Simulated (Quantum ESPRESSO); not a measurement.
# Li2O (Fm-3m): from the cell to the phonon bands, part 4 of 5

How does Li2O (Fm-3m) vibrate, and is this structure a minimum?

Quantum ESPRESSO 7.5; DFT LDA, scalar-relativistic, plane waves, PseudoDojo norm-conserving pseudopotentials.

So far, lowest frequency on the path (cm⁻¹): step 13 (the dispersion under another sum rule (asr no)) -0.873.

**16. Linear response at Γ, volume × 0.97**

File ph.in:

```
phonons
&inputph
   prefix = 'x'
   outdir = './tmp'
   fildyn = 's.dyn'
   tr2_ph = 1.0d-18
   epsil = .true.
/
0.000000000000 0.000000000000 0.000000000000
```

The run is started by

```console
$ OMP_NUM_THREADS=1 mpirun -n 4 ph.x -nk 4 -in ph.in > ph.out
```

The program printed:

```text
[banners, grids, parts of the stress and lines that vanish by symmetry left out]
[banner, memory and clock lines left out]
Program PHONON v.7.5

     ./tmp/x.save/

     IMPORTANT: XC functional enforced from input :
     Exchange-correlation= PW
                           (   1   4   0   0   0   0   0)
     Any further DFT definition will be discarded
     Please, verify this is what you really want

     G-vector sticks info

     Reading collected, re-writing distributed wavefunctions in ./tmp/

     Number and degeneracy of irreps per q-point
       N         xq(1)         xq(2)         xq(3)   N irreps
       1   0.000000000   0.000000000   0.000000000       3
        3   3   3

     Calculation of q =    0.0000000   0.0000000   0.0000000

     phonons

     bravais-lattice index     =            0
     lattice parameter (alat)  =       5.9405  a.u.
     unit-cell volume          =     148.2383 (a.u.)^3
     number of atoms/cell      =            3
     number of atomic types    =            2
     kinetic-energy cut-off    =      92.0000  Ry
     charge density cut-off    =     368.0000  Ry
     convergence threshold     =      1.0E-18
     beta                      =       0.7000
     number of iterations used =            4
     Exchange-correlation= PW
                           (   1   4   0   0   0   0   0)

     celldm(1)=    5.94053  celldm(2)=    0.00000  celldm(3)=    0.00000
     celldm(4)=    0.00000  celldm(5)=    0.00000  celldm(6)=    0.00000

     crystal axes: (cart. coord. in units of alat)
               a(1) = ( -0.7071  0.0000  0.7071 )
               a(2) = (  0.0000  0.7071  0.7071 )
               a(3) = ( -0.7071  0.7071  0.0000 )

     reciprocal axes: (cart. coord. in units 2 pi/alat)
               b(1) = ( -0.7071 -0.7071  0.7071 )
               b(2) = (  0.7071  0.7071  0.7071 )
               b(3) = ( -0.7071  0.7071 -0.7071 )

     Atoms inside the unit cell:

     Cartesian axes

     site n.  atom      mass           positions (alat units)
        1  Li      6.9400   tau(    1) = (   -1.06066    1.06066    1.06066  )
        2  Li      6.9400   tau(    2) = (   -0.35355    0.35355    0.35355  )
        3  O      15.9990   tau(    3) = (    0.00000    0.00000    0.00000  )

     Computing dynamical matrix for
                    q = (   0.0000000   0.0000000   0.0000000 )

     49 Sym.Ops. (with q -> -q+G )

     G cutoff =  328.9564  (  17573 G-vectors)     FFT grid: ( 40, 40, 40)
     number of k points=    29
                       cart. coord. in units 2pi/alat
        k(    1) = (   0.0000000   0.0000000   0.0000000), wk =   0.0039062
        k(    2) = (  -0.0883883   0.0883883  -0.0883883), wk =   0.0312500
        k(    3) = (  -0.1767767   0.1767767  -0.1767767), wk =   0.0312500
        [... further k-points left out ...]

     PseudoPot. # 1 for Li read from file:
     ./pseudo/Li.upf
     Pseudo is Norm-conserving, Zval =  3.0
     Using radial grid of 1944 points,  4 beta functions with:
                l(1) =   0
                l(2) =   0
                l(3) =   1
                l(4) =   1

     PseudoPot. # 2 for O  read from file:
     ./pseudo/O.upf
     Pseudo is Norm-conserving + core correction, Zval =  6.0
     Using radial grid of  926 points,  5 beta functions with:
                l(1) =   0
                l(2) =   0
                l(3) =   1
                l(4) =   1
                l(5) =   2

     Mode symmetry, O_h (m-3m)  point group:

     Electric field:
     Dielectric constant
     Born effective charges as d Force / d E

     Atomic displacements:
     There are    3 irreducible representations

     Representation     1      3 modes -  To be done

     Representation     2      3 modes -  To be done

     Representation     3      3 modes -  To be done

     Alpha used in Ewald sum =   2.8000

     Electric Fields Calculation

      iter #   1   av.it.:   6.0
      thresh= 1.000E-02 alpha_mix =  0.700 |ddv_scf|^2 =  2.115E-08

      iter #   2   av.it.:  10.4
      thresh= 1.454E-05 alpha_mix =  0.700 |ddv_scf|^2 =  2.008E-10

      iter #   3   av.it.:  10.7
      thresh= 1.417E-06 alpha_mix =  0.700 |ddv_scf|^2 =  1.336E-11

      iter #   4   av.it.:  10.8
      thresh= 3.655E-07 alpha_mix =  0.700 |ddv_scf|^2 =  2.221E-13

      iter #   5   av.it.:  10.3
      thresh= 4.712E-08 alpha_mix =  0.700 |ddv_scf|^2 =  1.271E-16

      iter #   6   av.it.:  10.7
      thresh= 1.127E-09 alpha_mix =  0.700 |ddv_scf|^2 =  4.071E-19

     End of electric fields calculation

          Dielectric constant in cartesian axis

          (       2.892204858      -0.000000000      -0.000000000 )
          (      -0.000000000       2.892204858       0.000000000 )
          (      -0.000000000       0.000000000       2.892204858 )

          Effective charges (d Force / dE) in cartesian axis without acoustic sum rule applied (asr)

           atom    1  Li    Mean Z*:        0.88394
      Ex  (        0.88394        0.00000       -0.00000 )
      Ey  (        0.00000        0.88394       -0.00000 )
      Ez  (       -0.00000       -0.00000        0.88394 )
           atom    2  Li    Mean Z*:        0.88394
      Ex  (        0.88394       -0.00000        0.00000 )
      Ey  (       -0.00000        0.88394        0.00000 )
      Ez  (        0.00000        0.00000        0.88394 )
           atom    3  O     Mean Z*:       -1.76747
      Ex  (       -1.76747       -0.00000       -0.00000 )
      Ey  (       -0.00000       -1.76747        0.00000 )
      Ez  (       -0.00000        0.00000       -1.76747 )

          Effective charges Sum: Mean:        0.00040
              0.00040       -0.00000       -0.00000
             -0.00000        0.00040        0.00000
             -0.00000        0.00000        0.00040

          Effective charges (d Force / dE) in cartesian axis with asr applied:
           atom    1  Li    Mean Z*:        0.88380
      E*x (        0.88380        0.00000        0.00000 )
      E*y (        0.00000        0.88380       -0.00000 )
      E*z (        0.00000       -0.00000        0.88380 )
           atom    2  Li    Mean Z*:        0.88380
      E*x (        0.88380        0.00000        0.00000 )
      E*y (       -0.00000        0.88380       -0.00000 )
      E*z (        0.00000       -0.00000        0.88380 )
           atom    3  O     Mean Z*:       -1.76761
      E*x (       -1.76761       -0.00000       -0.00000 )
      E*y (       -0.00000       -1.76761        0.00000 )
      E*z (       -0.00000        0.00000       -1.76761 )

     Representation #   1 modes #   1   2   3

     Self-consistent Calculation

      iter #   1   av.it.:   5.6
      thresh= 1.000E-02 alpha_mix =  0.700 |ddv_scf|^2 =  1.572E-07

      iter #   2   av.it.:  10.5
      thresh= 3.965E-05 alpha_mix =  0.700 |ddv_scf|^2 =  3.570E-09

      iter #   3   av.it.:  10.7
      thresh= 5.975E-06 alpha_mix =  0.700 |ddv_scf|^2 =  8.241E-12

      iter #   4   av.it.:  10.8
      thresh= 2.871E-07 alpha_mix =  0.700 |ddv_scf|^2 =  2.162E-14

      iter #   5   av.it.:  10.4
      thresh= 1.470E-08 alpha_mix =  0.700 |ddv_scf|^2 =  2.326E-16

      iter #   6   av.it.:  10.5
      thresh= 1.525E-09 alpha_mix =  0.700 |ddv_scf|^2 =  3.770E-18

      iter #   7   av.it.:  11.2
      thresh= 1.942E-10 alpha_mix =  0.700 |ddv_scf|^2 =  2.084E-21

     End of self-consistent calculation

     Convergence has been achieved

     Representation #   2 modes #   4   5   6

     Self-consistent Calculation

      iter #   1   av.it.:   6.9
      thresh= 1.000E-02 alpha_mix =  0.700 |ddv_scf|^2 =  7.648E-07

[...]
End of self-consistent calculation

     Convergence has been achieved

     Representation #   3 modes #   7   8   9

     Self-consistent Calculation

      iter #   1   av.it.:   5.3
      thresh= 1.000E-02 alpha_mix =  0.700 |ddv_scf|^2 =  9.081E-08

      iter #   2   av.it.:  10.7
      thresh= 3.013E-05 alpha_mix =  0.700 |ddv_scf|^2 =  3.057E-09

      iter #   3   av.it.:  11.0
      thresh= 5.529E-06 alpha_mix =  0.700 |ddv_scf|^2 =  1.058E-11

      iter #   4   av.it.:  11.5
      thresh= 3.253E-07 alpha_mix =  0.700 |ddv_scf|^2 =  2.349E-13

      iter #   5   av.it.:  11.0
      thresh= 4.847E-08 alpha_mix =  0.700 |ddv_scf|^2 =  1.651E-15

      iter #   6   av.it.:  11.2
      thresh= 4.063E-09 alpha_mix =  0.700 |ddv_scf|^2 =  5.110E-18

      iter #   7   av.it.:  11.4
      thresh= 2.260E-10 alpha_mix =  0.700 |ddv_scf|^2 =  2.806E-19

     End of self-consistent calculation

     Convergence has been achieved

     Number of q in the star =    1
     List of q in the star:
          1   0.000000000   0.000000000   0.000000000

          Dielectric constant in cartesian axis

          (       2.892204858      -0.000000000      -0.000000000 )
          (      -0.000000000       2.892204858       0.000000000 )
          (      -0.000000000       0.000000000       2.892204858 )

          Effective charges (d Force / dE) in cartesian axis without acoustic sum rule applied (asr)

           atom    1  Li    Mean Z*:        0.88394
      Ex  (        0.88394        0.00000       -0.00000 )
      Ey  (        0.00000        0.88394       -0.00000 )
      Ez  (       -0.00000       -0.00000        0.88394 )
           atom    2  Li    Mean Z*:        0.88394
      Ex  (        0.88394       -0.00000        0.00000 )
      Ey  (       -0.00000        0.88394        0.00000 )
      Ez  (        0.00000        0.00000        0.88394 )
           atom    3  O     Mean Z*:       -1.76747
      Ex  (       -1.76747       -0.00000       -0.00000 )
      Ey  (       -0.00000       -1.76747        0.00000 )
      Ez  (       -0.00000        0.00000       -1.76747 )

          Effective charges Sum: Mean:        0.00040
              0.00040       -0.00000       -0.00000
             -0.00000        0.00040        0.00000
             -0.00000        0.00000        0.00040

          Effective charges (d Force / dE) in cartesian axis with asr applied:
           atom    1  Li    Mean Z*:        0.88380
      E*x (        0.88380        0.00000        0.00000 )
      E*y (        0.00000        0.88380       -0.00000 )
      E*z (        0.00000       -0.00000        0.88380 )
           atom    2  Li    Mean Z*:        0.88380
      E*x (        0.88380        0.00000        0.00000 )
      E*y (       -0.00000        0.88380       -0.00000 )
      E*z (        0.00000       -0.00000        0.88380 )
           atom    3  O     Mean Z*:       -1.76761
      E*x (       -1.76761       -0.00000       -0.00000 )
      E*y (       -0.00000       -1.76761        0.00000 )
      E*z (       -0.00000        0.00000       -1.76761 )

     Diagonalizing the dynamical matrix

     q = (    0.000000000   0.000000000   0.000000000 )

 **************************************************************************
     freq (    1) =       0.082483 [THz] =       2.751326 [cm-1]
     freq (    2) =       0.082483 [THz] =       2.751326 [cm-1]
     freq (    3) =       0.082483 [THz] =       2.751326 [cm-1]
     freq (    4) =      15.236908 [THz] =     508.248527 [cm-1]
     freq (    5) =      15.236908 [THz] =     508.248527 [cm-1]
     freq (    6) =      15.236908 [THz] =     508.248527 [cm-1]
     freq (    7) =      17.461634 [THz] =     582.457399 [cm-1]
     freq (    8) =      17.461634 [THz] =     582.457399 [cm-1]
     freq (    9) =      17.461634 [THz] =     582.457399 [cm-1]
 **************************************************************************

     Mode symmetry, O_h (m-3m)  point group:

     freq (   1-   3) =          2.8  [cm-1]   --> T_1u G_15  G_4- I
     freq (   4-   6) =        508.2  [cm-1]   --> T_1u G_15  G_4- I
     freq (   7-   9) =        582.5  [cm-1]   --> T_2g G_25' G_5+ R
```

Elapsed: 63 s, on 4 MPI ranks of Arm Neoverse V1, shared host.

This step gave:

```
miss of the charge sum rule                                       : 4.10e-4 e
largest acoustic frequency at the zone centre before the sum rule : 2.75 cm⁻¹
highest optical zone-centre mode (no LO-TO term)                  : 582.5 cm⁻¹
lowest optical zone-centre mode                                   : 508.2 cm⁻¹
mean high-frequency dielectric constant                           : 2.892
largest Born charge in size (third of the trace)                  : 1.768 e
```

Born charge (rows field, columns displacement), before the sum rule (e), principal values of the symmetric part by kind of site:

```
atom  atoms with these values    low  middle   high   mean
 Li1                        2   0.88    0.88   0.88   0.88
  O3                        1  -1.77   -1.77  -1.77  -1.77
```

In full for O3:

```
-1.77  0.00  0.00
 0.00 -1.77  0.00
 0.00  0.00 -1.77
```

High-frequency dielectric tensor:

```
2.89 0.00 0.00
0.00 2.89 0.00
0.00 0.00 2.89
```

The highest optical mode without the LO-TO term lies at 582.5 cm⁻¹, and the lowest at 508.2 cm⁻¹.

**17. Self-consistent run for the response, volume × 1.03**

File scf.in:

```
&control
   calculation = 'scf'
   prefix = 'x'
   outdir = './tmp'
   pseudo_dir = './pseudo'
   tprnfor = .true.
   tstress = .true.
/
&system
   ibrav = 0
   nat = 3
   ntyp = 2
   ecutwfc = 92.0
   occupations = 'fixed'
   nbnd = 8
/
&electrons
   conv_thr = 1.0d-12
   mixing_beta = 0.7
   electron_maxstep = 100
/
ATOMIC_SPECIES
 Li      6.9400  Li.upf
 O      15.9990  O.upf
CELL_PARAMETERS angstrom
    -2.267774048    0.000000000    2.267774048
     0.000000000    2.267774048    2.267774048
    -2.267774048    2.267774048    0.000000000
ATOMIC_POSITIONS crystal
 Li     0.750000000   0.750000000   0.750000000
 Li     0.250000000   0.250000000   0.250000000
 O      0.000000000   0.000000000   0.000000000
K_POINTS automatic
 8 8 8 0 0 0
```

The run is started by

```console
$ OMP_NUM_THREADS=1 mpirun -n 4 pw.x -nk 4 -in scf.in > scf.out
```

The program printed:

```text
[banners, grids, parts of the stress and lines that vanish by symmetry left out]
[banner, memory and clock lines left out]
Program PWSCF v.7.5

[...]
kinetic-energy cutoff     =      92.0000  Ry
     charge density cutoff     =     368.0000  Ry
     scf convergence threshold =      1.0E-12
[...]
Exchange-correlation= SLA  PW   NOGX NOGC
                           (   1   4   0   0   0   0   0)
[...]
48 Sym. Ops., with inversion, found
[...]
number of k points=    29
[...]
End of self-consistent calculation
[...]
highest occupied, lowest unoccupied level (ev):     2.8061    7.7365
!    total energy              =     -61.75365784 Ry
[...]
convergence has been achieved in  13 iterations
[...]
atom    1 type  1   force =     0.00000000    0.00000000   -0.00000000
     atom    2 type  1   force =     0.00000000    0.00000000    0.00000000
     atom    3 type  2   force =     0.00000000    0.00000000   -0.00000000
     Total force =     0.000000     Total SCF correction =     0.000000
[...]
total   stress  (Ry/bohr**3)                   (kbar)     P=      -26.31
[...]
XML data file, charge density, pseudopotentials, collected wavefunctions
```

Run time: 4.2 s. Hardware: 4 MPI ranks.

Read from the output:

```yaml
volume_per_atom: 7.775 Å³
pressure: -2.631 GPa
gap_on_the_k_mesh: 4.930 eV
```

(Continued in part 5 of 5.)

[Host names and launcher messages were left out of these logs when they were recorded.]

[Logs are printed without paths, hosts, clocks, repeated set-up lines and the standing remarks that a program may print on its own settings, such as how far it seeks lower states.]

[Hosts, paths, dates, database ids (printed as entryN), source tags and the programs' standing remarks are cut or masked in the printed files.]
